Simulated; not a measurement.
```xyz
1
Lattice="2.689 0.000 0.000 0.000 2.689 0.000 0.000 0.000 2.689" Properties=species:S:1:pos:R:3 pbc="T T T" subject="As (Pm-3m, 1 atom in the cell): from the cell to its phonons" method="DFT PBEsol, scalar-relativistic, plane waves, PAW" program="unnamed code" settings_of_one_run="cutoff 420 eV, 16×16×16 k-mesh, 4×4×4 q-mesh, Methfessel-Paxton occupations, smearing width 0.15 eV" cost="3 runs, 99 s in all on 4 threads of Arm Neoverse V1, shared host (the runs of this entry)" notes="This is not the structure that As takes at ambient pressure and room temperature (space group No. 166); it is a model or a phase of other conditions. The program’s warnings: vibrations at or below zero. With no gap, or one that is small against the smearing, the frequencies hang on the k mesh and the smearing, most of all near Kohn anomalies. These are harmonic frequencies at zero temperature: anharmonic shifts, linewidths and thermal expansion are left out." space_group_after_relaxation_within_0p01_a="Pm-3m" volume_per_atom="19.4 Å³" electronic_character="no gap on this mesh" lowest_mode_on_the_q_mesh_acoustic_modes_at_gamma_apart="-196 cm⁻¹" highest_frequency_on_the_path_or_at_a_solved_wavevector="192 cm⁻¹" imaginary_modes_on_the_4x4x4_q_mesh="yes"
As    1.344    1.344    1.344
```

[Logs are printed without paths, hosts, clocks, repeated set-up lines and the standing remarks that a program may print on its own settings, such as how far it seeks lower states.]

[Hosts, paths, dates, database ids (printed as entryN), source tags and the programs' standing remarks are cut or masked in the printed files.]
